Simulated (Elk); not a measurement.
## Which kernel shows the exciton? All-electron spectra of BP (F-43m)

Wanted: ε₂ and ε(0) of BP (F-43m) at five levels, with cost.

Program: Elk 11.2.3 (patched build). Level of theory: PBE with a scissors shift, linear response and BSE, all-electron APW+lo. Results are calculated unless marked as measured.

## Step 1: Set-up

The structure is cubic, space group F-43m (No. 216). The conventional cell has a = 4.538 Å, b = 4.538 Å, c = 4.538 Å, α = 90.00°, β = 90.00°, γ = 90.00°. B has 4 P at 1.97 Å nearest. Nearest to P lie 4 B at 1.97 Å. Farther neighbours are not listed.

The cell and positions come from the Crystallography Open Database and are kept as given unless a step says otherwise.

## Step 2: Ground state

File elk.in:

```
tasks
  0

xctype
  20

rgkmax
  8.5

gmaxvr
  18.0

lmaxapw
  10

lmaxo
  8

nxlo
  2

lorbcnd
  .true.

autolinengy
  .true.

tshift
  .false.

ngridk
  8 8 8

swidth
  0.0005

maxscl
  80

sppath
  './'

avec
  0.0000000000 4.2877885768 4.2877885768
  4.2877885768 0.0000000000 4.2877885768
  4.2877885768 4.2877885768 0.0000000000

atoms
  2
  'B.in'
  1
  0.0000000000 0.0000000000 0.0000000000
  'P.in'
  1
  0.2500000000 0.2500000000 0.2500000000
```

Started as:

```bash
> OMP_NUM_THREADS=4 elk > log
```

Numbers of over 12 decimals in the logs are rounded to 6 here.

What it wrote:

```text
┌─────────────────────────┐
│ Elk code version 11.2.3 │
└─────────────────────────┘

All units are atomic (Hartree, Bohr, etc.)

┌─────────────────────────────────────────────────┐
│ Ground-state run starting from atomic densities │
└─────────────────────────────────────────────────┘

Lattice vectors :
   0.000000000       4.287788577       4.287788577
   4.287788577       0.000000000       4.287788577
   4.287788577       4.287788577       0.000000000

Reciprocal lattice vectors :
 -0.7326836660      0.7326836660      0.7326836660
  0.7326836660     -0.7326836660      0.7326836660
  0.7326836660      0.7326836660     -0.7326836660

Unit cell volume      :    157.6631083
Brillouin zone volume :    1.573292675

Muffin-tin inner radius fraction :   0.1000000000E-01

Nuclei treated as point charges

Species : 1 (B)
 parameters loaded from : B.in
 name : boron
 nuclear charge    :   -5.000000000
 electronic charge :    5.000000000
 atomic mass :    19707.24742
 muffin-tin radius :    1.648500225
 number of radial points in muffin-tin :    593
 inner part over the whole radius :   0.9992696753E-02
 number on inner part of muffin-tin    :    404
 approximate nuclear radius :   0.4534157419E-04
 number of mesh points to nuclear radius :    162
 atomic positions (lattice), magnetic fields (Cartesian) :
  1 :   0.00000000  0.00000000  0.00000000    0.00000000  0.00000000  0.00000000

Species : 2 (P)
 parameters loaded from : P.in
 name : phosphorus
 nuclear charge    :   -15.00000000
 electronic charge :    15.00000000
 atomic mass :    56461.71230
 muffin-tin radius :    2.014833608
 number of radial points in muffin-tin :    793
 inner part over the whole radius :   0.9870242421E-02
 number on inner part of muffin-tin    :    552
 approximate nuclear radius :   0.6081821256E-04
 number of mesh points to nuclear radius :    250
 atomic positions (lattice), magnetic fields (Cartesian) :
  1 :   0.25000000  0.25000000  0.25000000    0.00000000  0.00000000  0.00000000

Total number of atoms per unit cell :    2
Total muffin-tin volume :    53.02678951
 ratio of muffin-tin to unit cell volume :   0.3363297227

Spin treatment :
 spin-unpolarised

Number of Bravais lattice symmetries :   48
Number of crystal symmetries         :   24
Crystal has no inversion symmetry
Complex Hermitian eigensolver will be used

k-point grid :      8     8     8
k-point offset :    0.000000000       0.000000000       0.000000000
k-point set is reduced with full crystal symmetry group
Total number of k-points :       43

Muffin-tin radius times maximum |G+k| :    8.500000000
 using average radius
Maximum |G+k| for APW functions       :    4.640581714
Maximum (1/2)|G+k|²                   :    10.76749932
Maximum |G| for potential and density :    18.00000000
Constant for pseudocharge density :    9
 order of it for each species :   16  16
[...]
electron kinetic            :      367.68038562462
 core electron kinetic       :      356.31282780530
 Coulomb                     :     -707.66577615067
 Coulomb potential           :     -532.97533820266
 nuclear-nuclear             :     -73.843771171834
 electron-nuclear            :     -736.16813181863
 Hartree                     :      102.34612683980
 Madelung                    :     -441.17810704934
 xc potential                :     -36.901550569182
 exchange                    :     -26.581104284155
 correlation                 :    -0.772351
 electron entropic           :    -0.97894538364469E-12
 total energy                :     -367.33884623274

Difference between fixed linearisation and Fermi energies (dlefe) :  -0.1931606620

Density of states at Fermi energy :   0.2000012021E-06
 (states/Hartree/unit cell)

Estimated indirect band gap :   0.7560117383E-01
 from k-point 1 to k-point 22
Estimated direct band gap   :   0.1528545579
 at k-point 1

Charges :
 core                        :    12.00000000
 valence                     :    8.000000000
 interstitial                :    3.238633422
 muffin-tins (core leakage)
  species : 1 (B)
   atom 1                    :    3.966504106     (  0.1928464540E-03)
  species : 2 (P)
   atom 1                    :    12.79486247     (  0.9500489899E-03)
 total in muffin-tins        :    16.76136658
 total calculated charge     :    19.99890011
 total charge                :    20.00000000
 error                       :   0.1099890627E-02

[... loops left out ...]

┌──────────────────┐
│ Loop number : 16 │
└──────────────────┘

Energies :
 Fermi                       :     0.311311
 sum of occupied eigenvalues :     -199.90428437747
 electron kinetic            :      368.08137274610
 core electron kinetic       :      356.14947620563
 Coulomb                     :     -707.73390601499
 Coulomb potential           :     -532.70679756496
 nuclear-nuclear             :     -73.843771171834
 electron-nuclear            :     -736.52762706062
 Hartree                     :      102.63749221746
 Madelung                    :     -441.38050723251
 xc potential                :     -35.278859558609
 exchange                    :     -26.550575180180
 correlation                 :    -0.777040
 electron entropic           :    -0.97896986455554E-12
 total energy                :     -366.98014829453

Difference between fixed linearisation and Fermi energies (dlefe) :  -0.1947735720

Density of states at Fermi energy :   0.2000011980E-06
 (states/Hartree/unit cell)

Estimated indirect band gap :   0.4689606215E-01
 from k-point 1 to k-point 22
Estimated direct band gap   :   0.1251603201
 at k-point 1

Charges :
 core                        :    12.00000000
 valence                     :    8.000000000
 interstitial                :    3.320095438
 muffin-tins (core leakage)
  species : 1 (B)
   atom 1                    :    3.704743867     (  0.1977930425E-03)
  species : 2 (P)
   atom 1                    :    12.97516070     (  0.9380471013E-03)
 total in muffin-tins        :    16.67990456
 total calculated charge     :    19.99888913
 total charge                :    20.00000000
 error                       :   0.1110867782E-02

┌──────────────────────────────┐
│ Self-consistent loop stopped │
└──────────────────────────────┘

Warning : core states of species 1 leak from the muffin-tin :   0.1977930425E-03

Warning : core states of species 2 leak from the muffin-tin :   0.9380471013E-03

Wrote STATE.OUT
```

The job ended after 22 s (4 threads of Arm Neoverse V2, shared host; peak memory 0.12 GiB).

Gap 1.28 eV, least direct gap 3.41 eV on this mesh.

## Step 3: TB09 potential

The TB09 potential is fitted to give wider gaps than a GGA at the cost of a density functional; the difference of the two least direct gaps sets the scissors shift.

elk.in: that of step 2 with these lines changed.

```diff
@@ -4,3 +4,3 @@
 xctype
-  20
+  100 208 12
 
@@ -18,9 +18,3 @@
 
-nxlo
-  2
-
 lorbcnd
-  .true.
-
-autolinengy
   .true.
@@ -37,3 +31,12 @@
 maxscl
-  80
+  35
+
+mixtype
+  3
+
+epspot
+  1.e-5
+
+epsengy
+  1.0
```

Started as:

```bash
> OMP_NUM_THREADS=4 elk > log
```

What it wrote:

```text
┌─────────────────────────┐
│ Elk code version 11.2.3 │
└─────────────────────────┘

All units are atomic (Hartree, Bohr, etc.)

┌─────────────────────────────────────────────────┐
│ Ground-state run starting from atomic densities │
└─────────────────────────────────────────────────┘

Lattice vectors :
   0.000000000       4.287788577       4.287788577
   4.287788577       0.000000000       4.287788577
   4.287788577       4.287788577       0.000000000

Reciprocal lattice vectors :
 -0.7326836660      0.7326836660      0.7326836660
[...]
species : 2 (P)
   atom 1                    :    12.98469372     (  0.8422880807E-03)
 total in muffin-tins        :    16.67165949
 total calculated charge     :    19.99905595
 total charge                :    20.00000000
 error                       :   0.9440493130E-03

Tran-Blaha '09 constant c :    1.170334583

┌──────────────────────────────┐
│ Self-consistent loop stopped │
└──────────────────────────────┘

Warning : core states of species 1 leak from the muffin-tin :   0.1640475779E-03

Warning : core states of species 2 leak from the muffin-tin :   0.8422880807E-03

Wrote STATE.OUT
[key lines of the parts left out:]
total energy                :     -339.54002327377
```

It took 53 s on 4 threads; peak memory 0.12 GiB.

Gap 2.01 eV, least direct gap 4.23 eV on this mesh. The potential's own target was not met, but the gap had settled. The shift taken is 0.824 eV.

## Step 4: Shifted mesh for spectra

Spectra converge faster on a mesh shifted off the symmetry points, so the states are solved again there.

elk.in: that of step 3 with these lines changed.

```diff
@@ -4,3 +4,3 @@
 xctype
-  100 208 12
+  20
 
@@ -18,3 +18,9 @@
 
+nxlo
+  2
+
 lorbcnd
+  .true.
+
+autolinengy
   .true.
@@ -25,3 +31,3 @@
 ngridk
-  8 8 8
+  4 4 4
 
@@ -31,12 +37,9 @@
 maxscl
-  35
+  80
 
-mixtype
-  3
+vkloff
+  0.05 0.15 0.25
 
-epspot
-  1.e-5
-
-epsengy
-  1.0
+nempty
+  10
```

Started as:

```bash
> OMP_NUM_THREADS=4 elk > log
```

What it wrote:

```text
┌─────────────────────────┐
│ Elk code version 11.2.3 │
└─────────────────────────┘

All units are atomic (Hartree, Bohr, etc.)

┌─────────────────────────────────────────────────┐
│ Ground-state run starting from atomic densities │
└─────────────────────────────────────────────────┘

Lattice vectors :
   0.000000000       4.287788577       4.287788577
   4.287788577       0.000000000       4.287788577
   4.287788577       4.287788577       0.000000000

Reciprocal lattice vectors :
 -0.7326836660      0.7326836660      0.7326836660
[...]
species : 1 (B)
   atom 1                    :    3.707446068     (  0.1978637664E-03)
  species : 2 (P)
   atom 1                    :    12.97906903     (  0.9387363545E-03)
 total in muffin-tins        :    16.68651510
 total calculated charge     :    19.99888255
 total charge                :    20.00000000
 error                       :   0.1117452657E-02

┌──────────────────────────────┐
│ Self-consistent loop stopped │
└──────────────────────────────┘

Warning : core states of species 1 leak from the muffin-tin :   0.1978637664E-03

Warning : core states of species 2 leak from the muffin-tin :   0.9387363545E-03

Wrote STATE.OUT
[key lines of the parts left out:]
total energy                :     -366.97669110830
```

Wall time 32 s (4 threads); peak memory 0.13 GiB; 2 min of CPU time.

Gap 1.40 eV, least direct gap 3.43 eV on this mesh.

## Step 5: Independent particles

The simplest spectrum: a sum over transitions, no local fields.

elk.in: that of step 4 with these lines changed.

```diff
@@ -1,3 +1,4 @@
 tasks
-  0
+  120
+  121
 
@@ -33,8 +34,2 @@
 
-swidth
-  0.0005
-
-maxscl
-  80
-
 vkloff
@@ -44,2 +39,20 @@
   10
+
+swidth
+  0.00551
+
+scissor
+  0.03028
+
+gmaxrf
+  2.5
+
+wplot
+  264 100 0
+  0.0 0.4862
+
+optcomp
+  1 1
+  2 2
+  3 3
```

Started as:

```bash
> OMP_NUM_THREADS=4 elk > log
```

What it wrote:

```text
┌─────────────────────────────────┐
│ Elk code version 11.2.3 started │
└─────────────────────────────────┘

Info(readinput): the functional depends on the density's gradient
 muffin-tin radial points multiplied by    2.00000
 (not where nrmtscf is given)

┌────────────────────┐
│ Current task : 120 │
└────────────────────┘
Info(checkmt): changed muffin-tin radius of species 1 (B) from   1.8000 to   1.6485
Info(checkmt): changed muffin-tin radius of species 2 (P) from   2.2000 to   2.0148

Info(genpmat): 1 of 64 k-points
Info(genpmat): 2 of 64 k-points
[... further progress lines ...]

Info(writepmat):
 momentum matrix elements written to file PMAT.OUT

┌────────────────────┐
│ Current task : 121 │
└────────────────────┘
Info(dielectric): 1 of 64 k-points
Info(dielectric): 3 of 64 k-points
[... further progress lines ...]

Info(dielectric):
 dielectric tensor written to EPSILON_ij.OUT
 optical conductivity written to SIGMA_ij.OUT
 for components
  i = 1, j = 1
  i = 2, j = 2
  i = 3, j = 3

┌──────────────────┐
│ Elk code stopped │
└──────────────────┘
```

Wall time 0.94 s (4 threads); peak memory 0.08 GiB; 2.9 s of CPU time.

ε(0) = 10.33, tallest peak 65.6 at 6.67 eV.

## Step 6: RPA with local fields

Local fields come in through the Hartree kernel.

elk.in: that of step 5 with these lines changed.

```diff
@@ -1,4 +1,3 @@
 tasks
-  120
-  121
+  320
 
@@ -47,3 +46,3 @@
 gmaxrf
-  2.5
+  1.5
 
@@ -57,2 +56,5 @@
   3 3
+
+fxctype
+  1
```

Started as:

```bash
> OMP_NUM_THREADS=4 elk > log
```

What it wrote:

```text
┌─────────────────────────────────┐
│ Elk code version 11.2.3 started │
└─────────────────────────────────┘

Info(readinput): the functional depends on the density's gradient
 muffin-tin radial points multiplied by    2.00000
 (not where nrmtscf is given)

┌────────────────────┐
│ Current task : 320 │
└────────────────────┘
Info(checkmt): changed muffin-tin radius of species 1 (B) from   1.8000 to   1.6485
Info(checkmt): changed muffin-tin radius of species 2 (P) from   2.2000 to   2.0148
Info(tddftlr): 1 of 64 k-points
Info(tddftlr): 2 of 64 k-points
[... further progress lines ...]

Info(tddftlr):
 Dielectric tensor written to EPSILON_TDDFT_ij.OUT
 Inverse written to EPSINV_TDDFT_ij.OUT
 Macroscopic part written to EPSM_TDDFT_ij.OUT
 for components
  i = 1, j = 1
  i = 2, j = 2
  i = 3, j = 3

 Faraday angle parameters Δδ and Δβ written to FARADAY.OUT
 MOKE Kerr angle written to KERR_TDDFT.OUT
 Magnetic linear dichroism (MLD) spectrum written to MLD.OUT

 Note that the q-vector is zero and therefore the head of the
 tensor is a 3 × 3 matrix and the wings are 3 × ngrf matrices

┌──────────────────┐
│ Elk code stopped │
└──────────────────┘
```

Run time: 1.5 s. Hardware: 4 threads; peak memory 0.09 GiB; 5.3 s of CPU time.

ε(0) = 9.89, tallest peak 58.7 at 6.67 eV.

## Step 7: Bootstrap kernel

The bootstrap kernel is long-ranged and tied to the screening, and can bind an exciton.

elk.in: that of step 6 with these lines changed.

```diff
@@ -58,3 +58,3 @@
 fxctype
-  1
+  210
```

Started as:

```bash
> OMP_NUM_THREADS=4 elk > log
```

What it wrote:

```text
┌─────────────────────────────────┐
│ Elk code version 11.2.3 started │
└─────────────────────────────────┘

Info(readinput): the functional depends on the density's gradient
 muffin-tin radial points multiplied by    2.00000
 (not where nrmtscf is given)

┌────────────────────┐
│ Current task : 320 │
└────────────────────┘
Info(checkmt): changed muffin-tin radius of species 1 (B) from   1.8000 to   1.6485
Info(checkmt): changed muffin-tin radius of species 2 (P) from   2.2000 to   2.0148
Info(tddftlr): 1 of 64 k-points
Info(tddftlr): 2 of 64 k-points
[...]
Info(tddftlr): done 10 bootstrap iterations
 head of matrix v⁻¹⸍² f_xc v⁻¹⸍² :   0.8812415539E-01
  multiplied by -4π gives α :   -1.107400797

Info(tddftlr):
 Dielectric tensor written to EPSILON_TDDFT_ij.OUT
 Inverse written to EPSINV_TDDFT_ij.OUT
 Macroscopic part written to EPSM_TDDFT_ij.OUT
 for components
  i = 1, j = 1
  i = 2, j = 2
  i = 3, j = 3

 Faraday angle parameters Δδ and Δβ written to FARADAY.OUT
 MOKE Kerr angle written to KERR_TDDFT.OUT
 Magnetic linear dichroism (MLD) spectrum written to MLD.OUT

 Note that the q-vector is zero and therefore the head of the
 tensor is a 3 × 3 matrix and the wings are 3 × ngrf matrices

┌──────────────────┐
│ Elk code stopped │
└──────────────────┘
```

The job ended after 1.6 s (4 threads; peak memory 0.09 GiB).

ε(0) = 10.72, tallest peak 60.5 at 6.51 eV.

## Step 8: Adiabatic LDA kernel

A local kernel lacks the 1/q² term that binds excitons in a solid.

elk.in: that of step 7 with these lines changed.

```diff
@@ -58,3 +58,3 @@
 fxctype
-  210
+  3
```

Started as:

```bash
> OMP_NUM_THREADS=4 elk > log
```

What it wrote:

```text
┌─────────────────────────────────┐
│ Elk code version 11.2.3 started │
└─────────────────────────────────┘

Info(readinput): the functional depends on the density's gradient
 muffin-tin radial points multiplied by    2.00000
 (not where nrmtscf is given)

┌────────────────────┐
│ Current task : 320 │
└────────────────────┘
Info(checkmt): changed muffin-tin radius of species 1 (B) from   1.8000 to   1.6485
Info(checkmt): changed muffin-tin radius of species 2 (P) from   2.2000 to   2.0148
Info(tddftlr): 1 of 64 k-points
Info(tddftlr): 2 of 64 k-points
[... further progress lines ...]

Info(tddftlr):
 Dielectric tensor written to EPSILON_TDDFT_ij.OUT
 Inverse written to EPSINV_TDDFT_ij.OUT
 Macroscopic part written to EPSM_TDDFT_ij.OUT
 for components
  i = 1, j = 1
  i = 2, j = 2
  i = 3, j = 3

 Faraday angle parameters Δδ and Δβ written to FARADAY.OUT
 MOKE Kerr angle written to KERR_TDDFT.OUT
 Magnetic linear dichroism (MLD) spectrum written to MLD.OUT

 Note that the q-vector is zero and therefore the head of the
 tensor is a 3 × 3 matrix and the wings are 3 × ngrf matrices

┌──────────────────┐
│ Elk code stopped │
└──────────────────┘
```

Elapsed: 2.1 s, on 4 threads; peak memory 0.09 GiB; 5.8 s of CPU time.

ε(0) = 10.01, tallest peak 60.6 at 6.67 eV.

## Step 9: Inverse dielectric matrix

The static inverse dielectric matrix screens the electron-hole attraction in the next steps.

elk.in: that of step 8 with these lines changed.

```diff
@@ -1,3 +1,3 @@
 tasks
-  320
+  180
 
@@ -46,3 +46,3 @@
 gmaxrf
-  1.5
+  2.5
 
@@ -56,5 +56,2 @@
   3 3
-
-fxctype
-  3
```

Started as:

```bash
> OMP_NUM_THREADS=4 elk > log
```

What it wrote:

```text
┌─────────────────────────────────┐
│ Elk code version 11.2.3 started │
└─────────────────────────────────┘

Info(readinput): the functional depends on the density's gradient
 muffin-tin radial points multiplied by    2.00000
 (not where nrmtscf is given)

┌────────────────────┐
│ Current task : 180 │
└────────────────────┘
Info(checkmt): changed muffin-tin radius of species 1 (B) from   1.8000 to   1.6485
Info(checkmt): changed muffin-tin radius of species 2 (P) from   2.2000 to   2.0148

Info(epsinv): 1 of 10 q-points
Info(epsinv): 2 of 10 q-points
[... further progress lines ...]

Info(writeepsinv):
 inverse RPA dielectric function, ϵ⁻¹(G,G',q,w), written to EPSINV.OUT

┌──────────────────┐
│ Elk code stopped │
└──────────────────┘
```

Run time: 14 s. Hardware: 4 threads; peak memory 0.09 GiB; 54 s of CPU time.

(Continued in part 2 of 2.)

[Paths, hosts, dates, memory and timing lines, banners, echoed tables and standing remarks are left out of the program output.]

[Logs are printed without paths, hosts, clocks, repeated set-up lines and the standing remarks that a program may print on its own settings, such as how far it seeks lower states.]

[Runs of the session that timed out or met a known fault of the program may be left out.]

[Hosts, paths, dates, database ids (printed as entryN), source tags and the programs' standing remarks are cut or masked in the printed files.]
